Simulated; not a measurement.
# GeP (F-43m): following an unstable mode, part 2 of 3

Aim: this structure of GeP (F-43m) is to be tested for unstable modes, and one is followed downhill.

DFT PBEsol, scalar-relativistic, plane waves, PAW; PAW set soft_1.

So far, highest frequency on the path or at a solved wavevector (cm⁻¹): step 2 (the dispersion) 264. Also lowest frequency on the path (cm⁻¹): step 2 -123.

## (5) Energy along the mode, all amplitudes (two of the runs are shown above)

An imaginary frequency means negative curvature, so the energy should fall and then rise again as anharmonic terms take over.

Numbers from this step:

* depth at the lowest point sampled: 6.645 meV/atom
* largest atomic shift at that point: 0.22 Å

The energy from the parent by largest atomic shift:

| largest atomic shift (Å) | energy from the parent (meV/atom) |
| --- | --- |
| 0.000 | 0 |
| 0.040 | -0.392 |
| 0.080 | -1.50 |
| 0.140 | -3.98 |
| 0.220 | -6.64 |
| 0.320 | -4.43 |
| 0.450 | 12.7 |

Displacement at unit largest shift by atom:

| atom | x (Å) | y (Å) | z (Å) | size |
| --- | --- | --- | --- | --- |
| Ge1 | 0.00 | -0.15 | 0.15 | 0.21 |
| Ge2 | 0.00 | 0.15 | -0.15 | 0.21 |
| Ge3 | 0.35 | 0.00 | 0.00 | 0.35 |
| Ge4 | -0.35 | 0.00 | 0.00 | 0.35 |
| P5 | 0.00 | 0.03 | -0.03 | 0.04 |
| P6 | 0.00 | -0.03 | 0.03 | 0.04 |
| P7 | 1.00 | 0.00 | 0.00 | 1.00 |
| P8 | -1.00 | 0.00 | 0.00 | 1.00 |

The lowest of the steps tried is at 0.22 Å, 6.64 meV/atom below the parent; the bottom of the well need not coincide with a step.

## (6) Relaxation from the frozen mode

Starting from the lowest point found, all atoms and the cell are let go, so that strain and other modes of the same symmetry can join in.

Input file input.yaml:

```yaml
crystal:
  lattice:
    - [0.0, 2.8042819931, 2.8042819931]
    - [-5.6085639862, 0.0, 0.0]
    - [0.0, -5.6085639862, 5.6085639862]
  atoms:
    - { symbol: Ge, position: [0.0, 1.0, 0.0057778968] }
    - { symbol: Ge, position: [0.0, 0.0, 0.4942221032] }
    - { symbol: Ge, position: [0.5, 0.486273967, 0.25] }
    - { symbol: Ge, position: [0.5, 0.513726033, 0.75] }
    - { symbol: P, position: [0.5, 0.25, -0.0009882972] }
    - { symbol: P, position: [0.5, 0.25, 0.5009882972] }
    - { symbol: P, position: [0.0, 0.710774273, 0.25] }
    - { symbol: P, position: [0.0, 0.789225727, 0.75] }
kpoints:
  mp_grid: { grid: [10, 6, 6] }
hamiltonian:
  xc: pbesol
  pseudopotentials: { kind: paw, paw: { folder: soft_1 }, xc_functional: pbe }
scf:
  occupations: { method: methfessel_paxton, width: 0.2 }
output:
  forces: true
  stress: true
  eigenvalues: true
relax:
  adjacent_minimum: "off"
  f_tol: 0.002
  max_steps: 120
  cell: { stress_tol: 0.03 }
```

Command:

```
dft run input.yaml --threads 4 --pin off --max-ram 10240MiB --backend cpu --events-out ev --progress --plain --runs-dir out
```

Numbers of over 12 decimals in the logs are rounded to 6 here.

The log of the run:

```text
[...]
Crystal: 8 atoms, lattice volume = 176.423 Å³
Basis set: ecut = 420 eV, 3449 PW (Γ), exchange–correlation on 54×80×108 points (8 copies of the dense FFT grid, shifted against one another)
Bands: 46, of which v1, the nominal top of the filled ones, is band 38 counted from 1 (37 counted from 0)
Symmetry: 4 space group operations
[...]
k-points: 96 of 360 (time reversal used)
[...]
SCF iter   1: F=—  HF=-19972.458178 eV  |F-HF|=—  |Δ(HF+E_count)|=         —  Δρ=3.05e-2  dr2=1.57e0  ethr=3.10e-3  ⟨swp⟩=7.7  Hψ=18857  notcnv=0
[...]
SCF iter  10: F=-19972.051196 eV  HF=-19972.051196 eV  |F-HF|=4.66e-10  |Δ(HF+E_count)|=   2.17e-8  S|Δr|=    0.00e0  Δρ=2.85e-6  dr2=2.98e-8  ethr=1.32e-10  ⟨swp⟩=10.7  Hψ=23908  notcnv=0
SCF 1 converged in 10 iterations: F = -19972.051196 eV  dr2 = 2.98e-8
[...]
relax step   1: F+E_penalty+E_count = -19972.05119650 eV  Δ(F+E_penalty+E_count) = +0.000e0 eV  max|allowed force component| = 3.676e-1 eV/Å  Δτ_max = 0.0000 Å  P = +0.194 GPa  Ω = 176.423 Å³  (10 SCF iters, dr2 threshold 1.00e-7 eV, accepted)
Crystal: 8 atoms, lattice volume = 176.247 Å³
Basis set: ecut = 420 eV, 3453 PW (Γ), exchange–correlation on 54×80×108 points (8 copies of the dense FFT grid, shifted against one another)
[...]
iter 1 solved again at ethr=1.64e-5 eV; its pass at ethr=3.10e-3 eV (dr2=1.24e-2 eV) is discarded
[...]
SCF iter   7: F=-19972.116168 eV  HF=-19972.116168 eV  |F-HF|=6.91e-9  |Δ(HF+E_count)|=   1.23e-7  S|Δr|=    0.00e0  Δρ=6.08e-6  dr2=8.03e-8  ethr=1.05e-9  ⟨swp⟩=7.6  Hψ=19237  notcnv=0
SCF 2 converged in 7 iterations: F = -19972.116168 eV  dr2 = 8.03e-8
relax step   2: F+E_penalty+E_count = -19972.11616801 eV  Δ(F+E_penalty+E_count) = -6.497e-2 eV  max|allowed force component| = 3.311e-1 eV/Å  Δτ_max = 0.0656 Å  P = -0.031 GPa  Ω = 176.247 Å³  energy of the carried Pulay correction = +2.613e-5 eV  (7 SCF iters, dr2 threshold 8.00e-7 eV, accepted)
Crystal: 8 atoms, lattice volume = 175.312 Å³
Basis set: ecut = 420 eV, 3467 PW (Γ), exchange–correlation on 54×80×108 points (8 copies of the dense FFT grid, shifted against one another)
[...]
SCF iter   7: F=-19972.259960 eV  HF=-19972.259960 eV  |F-HF|=7.19e-8  |Δ(HF+E_count)|=   1.07e-7  S|Δr|=    0.00e0  Δρ=7.65e-6  dr2=1.42e-7  ethr=1.05e-9  ⟨swp⟩=7.7  Hψ=20099  notcnv=0
SCF 3 converged in 7 iterations: F = -19972.259960 eV  dr2 = 1.42e-7
[...]
relax step   3: F+E_penalty+E_count = -19972.25996031 eV  Δ(F+E_penalty+E_count) = -1.438e-1 eV  max|allowed force component| = 3.558e-1 eV/Å  Δτ_max = 0.0671 Å  P = -0.293 GPa  Ω = 175.312 Å³  energy of the carried Pulay correction = +1.649e-4 eV  (7 SCF iters, dr2 threshold 8.00e-7 eV, accepted)
[... from here on, the SCF cycles and remarks between the steps are left out ...]
relax step   4: F+E_penalty+E_count = -19972.62874480 eV  Δ(F+E_penalty+E_count) = -3.688e-1 eV  max|allowed force component| = 2.776e-1 eV/Å  Δτ_max = 0.1324 Å  P = -0.967 GPa  Ω = 172.563 Å³  energy of the carried Pulay correction = +5.776e-4 eV  (7 SCF iters, dr2 threshold 8.00e-7 eV, accepted)
relax step   5: F+E_penalty+E_count = -19972.78235803 eV  Δ(F+E_penalty+E_count) = -1.536e-1 eV  max|allowed force component| = 3.806e-1 eV/Å  Δτ_max = 0.1235 Å  P = +0.396 GPa  Ω = 163.052 Å³  energy of the carried Pulay correction = +2.057e-3 eV  (8 SCF iters, dr2 threshold 8.00e-7 eV, accepted)
relax step   6: F+E_penalty+E_count = -19972.80306089 eV  Δ(F+E_penalty+E_count) = -2.070e-2 eV  max|allowed force component| = 2.995e-1 eV/Å  Δτ_max = 0.0708 Å  P = +0.015 GPa  Ω = 165.270 Å³  energy of the carried Pulay correction = +1.705e-3 eV  (7 SCF iters, dr2 threshold 8.00e-7 eV, accepted)
relax step   7: F+E_penalty+E_count = -19972.80956201 eV  Δ(F+E_penalty+E_count) = -6.501e-3 eV  max|allowed force component| = 8.801e-2 eV/Å  Δτ_max = 0.0325 Å  P = -0.163 GPa  Ω = 165.629 Å³  energy of the carried Pulay correction = +1.648e-3 eV  (6 SCF iters, dr2 threshold 8.00e-7 eV, accepted)
relax step   8: F+E_penalty+E_count = -19972.81035217 eV  Δ(F+E_penalty+E_count) = -7.902e-4 eV  max|allowed force component| = 4.612e-2 eV/Å  Δτ_max = 0.0121 Å  P = +0.014 GPa  Ω = 165.079 Å³  energy of the carried Pulay correction = +1.735e-3 eV  (5 SCF iters, dr2 threshold 4.84e-7 eV, accepted)
relax step   9: F+E_penalty+E_count = -19972.81017244 eV  Δ(F+E_penalty+E_count) = +1.797e-4 eV  max|allowed force component| = 3.144e-2 eV/Å  Δτ_max = 0.0090 Å  P = +0.065 GPa  Ω = 165.015 Å³  energy of the carried Pulay correction = +1.745e-3 eV  (6 SCF iters, dr2 threshold 1.33e-7 eV, rejected (line search))
relax step  10: F+E_penalty+E_count = -19972.81067030 eV  Δ(F+E_penalty+E_count) = -3.181e-4 eV  max|allowed force component| = 3.280e-3 eV/Å  Δτ_max = 0.0036 Å  P = -0.004 GPa  Ω = 165.123 Å³  energy of the carried Pulay correction = +1.728e-3 eV  (10 SCF iters, accepted)
relax step  11: F+E_penalty+E_count = -19972.81067808 eV  Δ(F+E_penalty+E_count) = -7.783e-6 eV  max|allowed force component| = 9.234e-4 eV/Å  Δτ_max = 0.0006 Å  P = +0.001 GPa  Ω = 165.104 Å³  energy of the carried Pulay correction = +1.731e-3 eV  (6 SCF iters, dr2 threshold 6.72e-10 eV, accepted)
relax step  12: F+E_penalty+E_count = -19972.81392335 eV  Δ(F+E_penalty+E_count) = -3.245e-3 eV  max|allowed force component| = 9.869e-4 eV/Å  Δτ_max = 0.0000 Å  P = +0.039 GPa  Ω = 165.104 Å³  stress off target by 1.24e-1 GPa  SCF on the basis re-selected at this cell (its energy is not comparable with the rows above)  (7 SCF iters)
relax step  13: F+E_penalty+E_count = -19972.81398406 eV  Δ(F+E_penalty+E_count) = -6.071e-5 eV  max|allowed force component| = 2.449e-3 eV/Å  Δτ_max = 0.0006 Å  P = -0.007 GPa  Ω = 165.182 Å³  energy of the carried Pulay correction = -1.452e-5 eV  (4 SCF iters, dr2 threshold 3.87e-8 eV, accepted)
relax step  14: F+E_penalty+E_count = -19972.81398822 eV  Δ(F+E_penalty+E_count) = -4.163e-6 eV  max|allowed force component| = 9.191e-4 eV/Å  Δτ_max = 0.0003 Å  P = +0.001 GPa  Ω = 165.165 Å³  energy of the carried Pulay correction = -1.168e-5 eV  (6 SCF iters, dr2 threshold 3.75e-10 eV, accepted)
[...]
SCF iter   1: F=—  HF=-19972.813988 eV  |F-HF|=—  |Δ(HF+E_count)|=         —  Δρ=1.14e-5  dr2=2.02e-8  ethr=9.62e-7  ⟨swp⟩=3.6  Hψ=30230  notcnv=0
eigensolver tolerance schedule: the retry pair's looser diagonalisation over-reported the residual by 36204.27 of it (diagonalisation noise at an unbounded share of the residual, at the tolerance the schedule requests for it); recorded, not acted on — ethr = c·dr2/N_el stays at c = 1.0e-1
SCF iter   2: F=—  HF=-19972.813999 eV  |F-HF|=—  |Δ(HF+E_count)|=   1.12e-5  S|Δr|=    0.00e0  Δρ=5.84e-6  dr2=5.66e-9  ethr=2.66e-11  ⟨swp⟩=4.4  Hψ=13241  notcnv=0
[...]
SCF iter   5: F=-19972.813999 eV  HF=-19972.813999 eV  |F-HF|=7.28e-12  |Δ(HF+E_count)|=   7.04e-9  S|Δr|=    0.00e0  Δρ=6.15e-8  dr2=1.67e-11  ethr=1.00e-12  ⟨swp⟩=9.8  Hψ=25670  notcnv=0
SCF 15 converged in 5 iterations: F = -19972.813999 eV  dr2 = 1.67e-11
relax step  15: F+E_penalty+E_count = -19972.81399900 eV  Δ(F+E_penalty+E_count) = -1.078e-5 eV  max|allowed force component| = 9.213e-4 eV/Å  Δτ_max = 0.0000 Å  P = +0.001 GPa  Ω = 165.165 Å³  stress off target by 2.62e-3 GPa  SCF on the basis re-selected at this cell (its energy is not comparable with the rows above)  (5 SCF iters)
[...]
SCF converged after 5 iterations
[...]
Free energy (F): -19972.813999 eV
[...]
Internal energy: -19972.814592 eV  (E = F + TS)
E sigma→0 (E₀):  -19972.814147 eV
Entropy (-TS):   0.000593 eV (0.074 meV/atom)
Fermi energy:    8.022557 eV
[...]
--- Forces (eV/Å), atoms counted from 1 ---
  atom   1  Ge     0.00007939    -0.00030924     0.00030924
  atom   2  Ge     0.00007939     0.00030924    -0.00030924
  atom   3  Ge    -0.00092128     0.00000000     0.00000000
  atom   4  Ge    -0.00020053     0.00000000    -0.00000000
  atom   5  P      0.00016949     0.00043663    -0.00043663
  atom   6  P      0.00016949    -0.00043663     0.00043663
  atom   7  P      0.00052411     0.00000000    -0.00000000
  atom   8  P      0.00009976     0.00000000    -0.00000000
  max |Σ_I F_I| component: 1.85e-7 eV/Å
--- Stress (GPa, compression-positive) ---
        0.001061      -0.000000       0.000000
       -0.000000       0.001456      -0.001160
        0.000000      -0.001160       0.001456
  P = ⅓ Tr σ = 0.0013 GPa (0.013 kbar)
--- Band table (eV; the first three rows and the last of 96) ---
  k-point 0: bands = [... 34 lower, 6.3645, 6.9439, 7.5208, 8.4560, 8.7065, 9.1096, 9.4782, 10.0076, ... 4 higher]
  k-point 1: bands = [... 34 lower, 6.5258, 6.9390, 7.4833, 8.5156, 8.7490, 9.4295, 9.4664, 10.0709, ... 4 higher]
  k-point 2: bands = [... 34 lower, 6.7236, 6.9162, 7.5507, 8.1521, 8.8354, 9.2490, 9.8601, 9.9385, ... 4 higher]
  k-point 95: bands = [... 34 lower, 4.7186, 4.7611, 7.1395, 7.3078, 8.1748, 8.7824, 9.4908, 9.5388, ... 4 higher]
--- Relaxed structure (13 steps of the walk, 12 accepted, 2 SCFs on fresh bases) ---
  F+E_penalty+E_count = -19972.81399900 eV   max|allowed force component| = 9.213e-4 eV/Å   (the final SCF, on the basis selected at the relaxed cell)
  cell:  # Å, volume = 165.1646 Å³
    - [0, 2.586615, 2.586615]
    - [-6.255526, 0, 0]
    - [0, -5.103773, 5.103773]
  atoms:
    - { symbol: Ge, position: [0.0, 1.008639, 0.037766] }
    - { symbol: Ge, position: [0.0, 0.0086388, 0.462234] }
    - { symbol: Ge, position: [0.500000, 0.438069, 0.25] }
    - { symbol: Ge, position: [0.500000, 0.563555, 0.75] }
    - { symbol: P, position: [0.5, 0.250773, -0.031281] }
    - { symbol: P, position: [0.500000, 0.250773, 0.531281] }
    - { symbol: P, position: [0.0, 0.668402, 0.25] }
    - { symbol: P, position: [0.0, 0.811150, 0.75] }
```

It took 5.2 min on 4 threads of Arm Neoverse V2, shared host; peak memory 0.85 GiB.

The steps of the relaxation:

| step | energy less that of the first step (eV) | largest force component (eV/Å) | pressure (GPa) | volume (Å³) |
| --- | --- | --- | --- | --- |
| 1 | 0.0000 | 0.3676 | 0.19 | 176.42 |
| 2 | -0.0650 | 0.3311 | -0.03 | 176.25 |
| 3 | -0.2088 | 0.3558 | -0.29 | 175.31 |
| 4 | -0.5775 | 0.2776 | -0.97 | 172.56 |
| 5 | -0.7312 | 0.3806 | 0.40 | 163.05 |
| 6 | -0.7519 | 0.2995 | 0.01 | 165.27 |
| 7 | -0.7584 | 0.0880 | -0.16 | 165.63 |
| 8 | -0.7592 | 0.0461 | 0.01 | 165.08 |
| 9 | -0.7590 | 0.0314 | 0.07 | 165.02 |
| 10 | -0.7595 | 0.0033 | 0.00 | 165.12 |
| 11 | -0.7595 | 0.0009 | 0.00 | 165.10 |
| 12* | -0.7627 | 0.0010 | 0.04 | 165.10 |
| 13 | -0.7628 | 0.0024 | -0.01 | 165.18 |
| 14 | -0.7628 | 0.0009 | 0.00 | 165.16 |
| 15* | -0.7628 | 0.0009 | 0.00 | 165.16 |

Relaxation steps marked * repeat the geometry before them on a plane-wave basis chosen anew for their cell, so energy and pressure can jump there. Relaxation step 9 was tried and not accepted.

The run keeps the 4 symmetry operations that it works with, so distortions that break them were not tested.

| cell as run | before | after | change |
| --- | --- | --- | --- |
| a (Å) | 3.966 | 3.658 | -7.8 % |
| b (Å) | 5.609 | 6.256 | +11.5 % |
| c (Å) | 7.932 | 7.218 | -9.0 % |
| volume (Å³/atom) | 22.05 | 20.65 | -6.4 % |

The atoms that moved most (Å, as changes of fractional coordinates times the final cell):

| atom | dx | dy | dz | length |
| --- | --- | --- | --- | --- |
| Ge4 | -0.312 | 0.000 | 0.000 | 0.312 |
| Ge3 | 0.302 | 0.000 | 0.000 | 0.302 |
| P7 | 0.265 | 0.000 | 0.000 | 0.265 |
| Ge2 | -0.054 | 0.163 | -0.163 | 0.237 |
| Ge1 | -0.054 | -0.163 | 0.163 | 0.237 |
| P6 | -0.005 | -0.155 | 0.155 | 0.219 |
| P5 | -0.005 | 0.155 | -0.155 | 0.219 |
| P8 | -0.137 | 0.000 | 0.000 | 0.137 |

This step gave:

| Item | Value |
| --- | --- |
| pressure | 0.001325 GPa |
| volume per atom | 20.65 Å³ |

The distorted start has space group Pmm2; the relaxation ends in Pmm2.

## (7) The new phase in its own primitive cell

The relaxed structure is symmetrised, reduced to its primitive cell and relaxed tightly, as its phonons need.

input.yaml, the sections that differ from step 6:

```yaml
crystal:
  lattice:
    - [3.6580255462, 0.0, 0.0]
    - [0.0, 7.2178252732, 0.0]
    - [0.0, 0.0, 6.2555259278]
  atoms:
    - { symbol: Ge, position: [0.0, 0.7877663394, 0.9913611962] }
    - { symbol: Ge, position: [0.0, 0.2122336606, 0.9913611962] }
    - { symbol: Ge, position: [0.5, 0.0, 0.5619305364] }
    - { symbol: Ge, position: [0.5, 0.5, 0.4364445118] }
    - { symbol: P, position: [0.5, 0.7187191219, 0.7492272195] }
    - { symbol: P, position: [0.5, 0.2812808781, 0.7492272195] }
    - { symbol: P, position: [0.0, 0.0, 0.3315976967] }
    - { symbol: P, position: [0.0, 0.5, 0.1888504238] }
relax:
  adjacent_minimum: "off"
  f_tol: 0.001
  max_steps: 60
  cell: { stress_tol: 0.01 }
# kpoints, hamiltonian, scf, output: as in step 6
```

The log of the run:

```text
[...]
Crystal: 8 atoms, lattice volume = 165.165 Å³
Basis set: ecut = 420 eV, 3189 PW (Γ), exchange–correlation on 50×100×90 points (8 copies of the dense FFT grid, shifted against one another)
Bands: 46, of which v1, the nominal top of the filled ones, is band 38 counted from 1 (37 counted from 0)
Symmetry: 4 space group operations
[...]
k-points: 96 of 360 (time reversal used)
[...]
- [0.0, 0.0, 6.2555259278]
  atoms:
    - { symbol: Ge, position: [0.0, 0.787766, 0.991361] }
    - { symbol: Ge, position: [0.0, 0.212234, 0.991361] }
    - { symbol: Ge, position: [0.500000, 0.0, 0.561931] }
    - { symbol: Ge, position: [0.500000, 0.500000, 0.436445] }
    - { symbol: P, position: [0.500000, 0.718719, 0.749227] }
    - { symbol: P, position: [0.500000, 0.281281, 0.749227] }
    - { symbol: P, position: [0.0, 0.0, 0.331598] }
    - { symbol: P, position: [0.0, 0.500000, 0.188850] }
[key lines of the parts left out:]
SCF converged after 8 iterations
Free energy (F): -19972.813999 eV
Fermi energy:    8.022557 eV
P = ⅓ Tr σ = 0.0013 GPa (0.013 kbar)
```

Wall time 48 s (4 threads); peak memory 0.81 GiB; 3.2 min of CPU time.

Little changed from the start: no atom moved by 0.005 Å and no cell edge by 0.1 %.

The largest force component left is 0.92 meV/Å and the pressure is 0.001 GPa, within the tolerances set. The cell now holds 20.65 Å³/atom.

(Part 2 of 3 ends here.)

[Logs are printed without paths, hosts, clocks, repeated set-up lines and the standing remarks that a program may print on its own settings, such as how far it seeks lower states.]

[Hosts, paths, dates, database ids (printed as entryN), source tags and the programs' standing remarks are cut or masked in the printed files.]
